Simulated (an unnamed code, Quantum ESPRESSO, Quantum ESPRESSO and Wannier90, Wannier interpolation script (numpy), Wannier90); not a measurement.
# Spin Hall response of TiRh

Wanted: a Wannier model of TiRh with spin–orbit coupling and its spin Hall conductivity.

Calculated with Quantum ESPRESSO and Wannier90; PBE, plane waves, spinors with spin–orbit coupling; Wannier interpolation.

This is a report of a sequence of runs, with most program output left out.

### Step 1. The starting structure

The structure is tetragonal, space group P4/mmm (No. 123). The conventional cell has a = 2.988 Å, b = 2.988 Å, c = 3.350 Å, α = 90.00°, β = 90.00°, γ = 90.00°. Ti has 8 Rh at 2.70 Å and 4 Ti at 2.99 Å nearest. Nearest to Rh lie 8 Ti at 2.70 Å and 4 Rh at 2.99 Å. Farther neighbours are not listed.

The cell is taken from the Crystallography Open Database. 

### Step 2. The state with spin–orbit coupling

A spin Hall current needs spin–orbit coupling here, so the states are spinors from the start. The run fixes the density and the energy scale for the windows of the Wannier step.

The input, scf.in:

```
&control
  calculation = 'scf', prefix = 'w', outdir = './tmp', pseudo_dir = './pseudo'
/
&system
  ibrav = 0, nat = 2, ntyp = 2
  ecutwfc = 75
  occupations = 'smearing', smearing = 'fd', degauss = 0.003675
  nbnd = 55
  noncolin = .true., lspinorb = .true.
/
&electrons
  conv_thr = 1e-09, mixing_beta = 0.4, mixing_mode = 'plain', electron_maxstep = 100
/
CELL_PARAMETERS angstrom
 2.98800000 0.00000000 0.00000000
 0.00000000 2.98800000 0.00000000
 0.00000000 0.00000000 3.35000000
ATOMIC_SPECIES
 Ti 1.0 Ti.upf
 Rh 1.0 Rh.upf
ATOMIC_POSITIONS crystal
 Ti 0.50000000 0.50000000 0.50000000
 Rh 0.00000000 0.00000000 0.00000000
K_POINTS automatic
 7 7 6 0 0 0
```

Run with:

```console
$ OMP_NUM_THREADS=1 mpirun -n 2 pw.x -nk 2 -in scf.in > scf.out
```

The job ended after 69 s (2 MPI ranks of Arm Neoverse V1, shared host).

Numbers from this step:

| Quantity | Value |
| --- | --- |
| Fermi energy | 18.67 eV |

The run, held to time reversal, converged; its Fermi energy lies at 18.67 eV on this program's zero.

### Step 3. States along a path

A path that lies mostly off the mesh serves as the test of the interpolation.

The input, bands.in:

```
&control
  calculation = 'bands', prefix = 'w', outdir = './tmp', pseudo_dir = './pseudo', verbosity = 'low'
/
&system
  ibrav = 0, nat = 2, ntyp = 2
  ecutwfc = 75
  occupations = 'smearing', smearing = 'fd', degauss = 0.003675
  nbnd = 55
  noncolin = .true., lspinorb = .true.
/
&electrons
  conv_thr = 1e-09, mixing_beta = 0.4, mixing_mode = 'plain', electron_maxstep = 100, diago_full_acc = .true.
/
CELL_PARAMETERS angstrom
 2.98800000 0.00000000 0.00000000
 0.00000000 2.98800000 0.00000000
 0.00000000 0.00000000 3.35000000
ATOMIC_SPECIES
 Ti 1.0 Ti.upf
 Rh 1.0 Rh.upf
ATOMIC_POSITIONS crystal
 Ti 0.50000000 0.50000000 0.50000000
 Rh 0.00000000 0.00000000 0.00000000
K_POINTS crystal_b
6
 0.00000000 0.00000000 0.00000000 10
 0.00000000 0.50000000 0.00000000 10
 0.50000000 0.50000000 0.00000000 10
 0.00000000 0.00000000 0.00000000 10
 0.00000000 0.00000000 0.50000000 10
 0.00000000 0.50000000 0.50000000 10
```

Run with:

```console
$ OMP_NUM_THREADS=1 mpirun -n 2 pw.x -nk 2 -in bands.in > bands.out
```

The job ended after 63 s (2 MPI ranks).

### Step 4. States on the Wannier mesh

This interface needs every point of a uniform mesh, without symmetry, and many empty states for the outer window.

The input, nscf.in:

```
&control
  calculation = 'nscf', prefix = 'w', outdir = './tmp', pseudo_dir = './pseudo', verbosity = 'low'
/
&system
  ibrav = 0, nat = 2, ntyp = 2
  ecutwfc = 75
  occupations = 'smearing', smearing = 'fd', degauss = 0.003675
  nbnd = 90
  noncolin = .true., lspinorb = .true.
  nosym = .true., noinv = .true.
/
&electrons
  conv_thr = 1e-09, mixing_beta = 0.4, mixing_mode = 'plain', electron_maxstep = 100, diago_full_acc = .true.
/
CELL_PARAMETERS angstrom
 2.98800000 0.00000000 0.00000000
 0.00000000 2.98800000 0.00000000
 0.00000000 0.00000000 3.35000000
ATOMIC_SPECIES
 Ti 1.0 Ti.upf
 Rh 1.0 Rh.upf
ATOMIC_POSITIONS crystal
 Ti 0.50000000 0.50000000 0.50000000
 Rh 0.00000000 0.00000000 0.00000000
K_POINTS crystal
100
 0.0000000000 0.0000000000 0.0000000000 0.01000000
 0.0000000000 0.0000000000 0.2500000000 0.01000000
 0.0000000000 0.0000000000 0.5000000000 0.01000000
 ... (the rest of the uniform mesh)
```

Run with:

```console
$ OMP_NUM_THREADS=1 mpirun -n 2 pw.x -nk 2 -in nscf.in > nscf.out
```

Elapsed: 4.6 min, on 2 MPI ranks; 9.2 min of CPU time.

### Step 5. The interface to Wannier90

Overlaps between neighbouring points give spreads and the position operator; the spin matrices serve the spin current.

The input, pw2wan.in:

```
&inputpp
  outdir = './tmp', prefix = 'w', seedname = 'w'
  write_mmn = .true., write_amn = .true., write_spn = .true., spn_formatted = .true.
/
```

Run with:

```console
$ OMP_NUM_THREADS=1 mpirun -n 2 pw2wannier90.x -in pw2wan.in > pw2wannier90.out
```

Run time: 58 s. Hardware: 2 MPI ranks.

### Step 6. Wannier90

The subspace is chosen for smoothness across the zone with the frozen states kept; with no localisation steps the functions are the projections of the trial orbitals on that subspace.

The input, w.win:

```
num_wann = 36
num_bands = 74
exclude_bands = 1-16
dis_win_max = 62.54
dis_froz_max = 21.67
dis_num_iter = 100
dis_conv_tol = 1e-7
dis_mix_ratio = 0.8
num_iter = 0
conv_tol = 1e-6
conv_window = 4
num_print_cycles = 50
guiding_centres = true
spinors = true
spn_formatted = true
write_u_matrices = true
begin projections
f=0.500000,0.500000,0.500000:s;p;d
f=0.000000,0.000000,0.000000:s;p;d
end projections
begin unit_cell_cart
ang
 2.98800000 0.00000000 0.00000000
 0.00000000 2.98800000 0.00000000
 0.00000000 0.00000000 3.35000000
end unit_cell_cart
begin atoms_frac
Ti 0.50000000 0.50000000 0.50000000
Rh 0.00000000 0.00000000 0.00000000
end atoms_frac
mp_grid = 5 5 4
begin kpoints
 0.0000000000 0.0000000000 0.0000000000
 0.0000000000 0.0000000000 0.2500000000
 0.0000000000 0.0000000000 0.5000000000
 ... (the rest of the uniform mesh)
end kpoints
```

Run with:

```console
$ OMP_NUM_THREADS=1 mpirun -n 2 wannier90.x w > wannier90.out
```

Numbers from this step:

* gauge-invariant spread: 27.08 Å²
* diagonal spread: 3.77e-5 Å²
* off-diagonal spread: 19.56 Å²
* total spread: 46.64 Å²

### Step 7. Check of the interpolation

Before any sum the model is held against the path.

The input, w.win:

```
(the same file with)
geninterp = true
```

Run with:

```console
$ OMP_NUM_THREADS=1 postw90.x w > geninterp.out
```

Wannier model against the run's bands. The electronic bands at the labelled points (eV, zero at the Fermi level; # counts the bands kept):

```csv
point,#9,#10,#11,#12,#13,#14,#15,#16
Γ,-2.42,-2.42,-1.78,-1.78,0.30,0.30,1.19,1.19
halfway,-2.22,-2.22,-2.05,-2.05,0.04,0.04,0.83,0.83
X,-2.46,-2.46,-1.70,-1.70,-0.95,-0.95,-0.23,-0.23
halfway,-2.83,-2.83,-0.96,-0.96,0.38,0.38,0.75,0.75
M,-0.46,-0.46,0.63,0.63,1.27,1.27,1.48,1.48
halfway,-2.66,-2.66,-2.40,-2.40,0.68,0.68,0.81,0.81
Γ,-2.42,-2.42,-1.78,-1.78,0.30,0.30,1.19,1.19
halfway,-2.35,-2.35,-1.59,-1.59,-0.41,-0.41,0.90,0.90
Z,-2.23,-2.23,-1.37,-1.37,-1.27,-1.27,-0.48,-0.48
halfway,-2.54,-2.54,-1.56,-1.56,-0.98,-0.98,0.09,0.09
R,-1.36,-1.36,0.08,0.08,0.47,0.47,0.66,0.66
```

The same for DFT:

```csv
point,#9,#10,#11,#12,#13,#14,#15,#16
Γ,-2.42,-2.42,-1.78,-1.78,0.30,0.30,1.19,1.19
X,-2.46,-2.46,-1.70,-1.70,-0.95,-0.95,-0.22,-0.22
M,-0.46,-0.46,0.63,0.63,1.25,1.25,1.45,1.45
Γ,-2.42,-2.42,-1.78,-1.78,0.30,0.30,1.19,1.19
Z,-2.23,-2.23,-1.37,-1.37,-1.27,-1.27,-0.48,-0.48
R,-1.36,-1.36,0.07,0.07,0.42,0.42,0.61,0.61
```

This step gave:

| Item | Value |
| --- | --- |
| miss along the path near the Fermi energy, r.m.s. | 0.018 eV |
| miss along the path near the Fermi energy, largest | 0.0874 eV |

### Step 8. Berry-phase sums

Now the model is summed over the zone. Several meshes show the convergence; the finer ones use the symmetry of the state to skip equivalent points.

A script takes Wannier90's subspace and gauge as they are, with no iterations of its own, and reads the exact spin matrices. Pairs of states closer than 0.02 eV are damped in the spin and orbital sums (the key broadening serves the optics alone). Meshes are rounded to multiples of the Wannier mesh, and the results are averaged over the point group, which imposes its zeros and equalities. 

The input, berry.in:

```
seed = w
model = wannier90
reduce_mesh = true
fermi_energy = 18.66722
temperature = 300
threads = 2
electrons = 13
meshes = 20 20 16  40 40 32  60 60 48
outer_window = 11.0 62.54
frozen_window = 11.0 21.67
broadening = 0.05
```

Run with:

```console
$ python berry.py berry.in
```

The job ended after 70 s (2 threads; peak memory 0.45 GiB).

The model follows the run's bands within 1.5 eV of the Fermi energy to 18 meV r.m.s. and 87 meV at worst, inside the 50 and 400 meV that were set as limits.

On the meshes from coarse to fine the spin Hall component z:xy at 300 K reads 107, 156 and 137 (hbar/e) S/cm. The last step changes it by about 14 %, so the sum is not converged.

T = 300 K, mesh [60, 60, 48]. The spin Hall conductivity by shift of the Fermi energy, zero at the neutral filling; values in (hbar/e) S/cm:

```csv
shift of the Fermi energy (eV),z:xy,x:yz,y:zx
-1.50,-4.5,118,122
-1.40,9.4,130,134
-1.30,12.9,163,168
-1.20,13.2,258,266
-1.10,18.5,297,302
-1.00,23.5,596,600
-0.90,16.8,189,191
-0.80,26.4,115,117
-0.65,88.9,165,161
-0.55,86.1,148,144
-0.45,121,142,148
-0.35,69.6,110,123
-0.25,50.3,90.6,111
-0.15,51.9,91.2,116
-0.05,87.9,107,137
0.00,137,122,162
0.05,214,80.3,132
0.15,122,-133,-81.6
0.25,53.7,-121,-75
0.35,197,-46,-8.2
0.45,289,22.5,60.2
0.55,311,17.5,42.8
0.65,344,122,126
0.80,507,-95.6,-40.6
0.90,295,-78.3,-28.7
1.00,169,94.4,116
1.10,111,214,240
1.20,58.3,184,232
1.30,139,97.6,124
1.40,101,82.5,90.1
1.50,113,112,114
```

### Step 9. Spin Hall conductivity by postw90

postw90 gives one component by its own formula, as a check of size and sign.

The input, w.win:

```
(the same file with)
berry = true
berry_task = shc
shc_method = qiao
berry_kmesh = 15 15 12
shc_alpha = 1
shc_beta = 2
shc_gamma = 3
kubo_adpt_smr = false
kubo_smr_fixed_en_width = 0.05
fermi_energy_min = 17.6672
fermi_energy_max = 19.6672
fermi_energy_step = 0.1
```

Run with:

```console
$ OMP_NUM_THREADS=1 mpirun -n 2 postw90.x w > shc.out
```

T = 0 K, mesh [15, 15, 12]. Spin Hall conductivity, z:xy against shift of the Fermi energy, zero at the Fermi energy typed for the model:

```csv
shift of the Fermi energy (eV),"spin Hall conductivity, z:xy ((hbar/e) S/cm)"
-1.000,196
-0.900,-27
-0.800,-22
-0.700,35.5
-0.600,65.5
-0.500,82.3
-0.400,86.3
-0.300,70.8
-0.200,59.7
-0.100,99.2
0.000,158
0.100,-13
0.200,49
0.300,260
0.400,284
0.500,172
0.600,216
0.700,314
0.800,430
0.900,-282
1.000,-112
```

The scan is centred on the Fermi energy typed for the model. At zero temperature and on this coarse mesh it is a rough check: at zero shift it gives 158, and the dense sum at 300 K gave 137 for this component. The two also damp close pairs of states differently (0.05 and 0.02 eV), which matters where spin–orbit splittings are that small.

### Step 10. Outcome

```json
{
 "spin Hall conductivity z:xy (spin:current,field) at 300 K": "137 (hbar/e) S/cm",
 "Wannier functions": "36, miss along the path 18 meV r.m.s. near the Fermi energy"
}
```

**Reading.** The spin Hall conductivity z:xy is 137 (hbar/e) S/cm (in doubt, see below). Within ±1.0 eV this spin Hall component is largest in size, about 507, with the Fermi energy shifted by 0.80 eV; away from zero shift the mesh wasn't checked. In doubt: the spin Hall value (not converged in the mesh; on the coarsest mesh the averaging over the point group removed a part that isn't small against it). Only the intrinsic part is computed; wherever there are carriers, scattering adds side-jump and skew parts of either sign.

[Logs and program files are shortened in this print: banners, set-up blocks, solver, clock and traceback lines can be left out without a mark of their own.]

[Logs are printed without paths, hosts, clocks, repeated set-up lines and the standing remarks that a program may print on its own settings, such as how far it seeks lower states.]

[Hosts, paths, dates, database ids (printed as entryN), source tags and the programs' standing remarks are cut or masked in the printed files.]

[Where a cell is said to come from a database of computed structures, the database is the Materials Project.]

[Lattice constants of own cells that a recipe calls measured were typed without a cited source.]

[This study's Quantum ESPRESSO runs used version 7.5.]
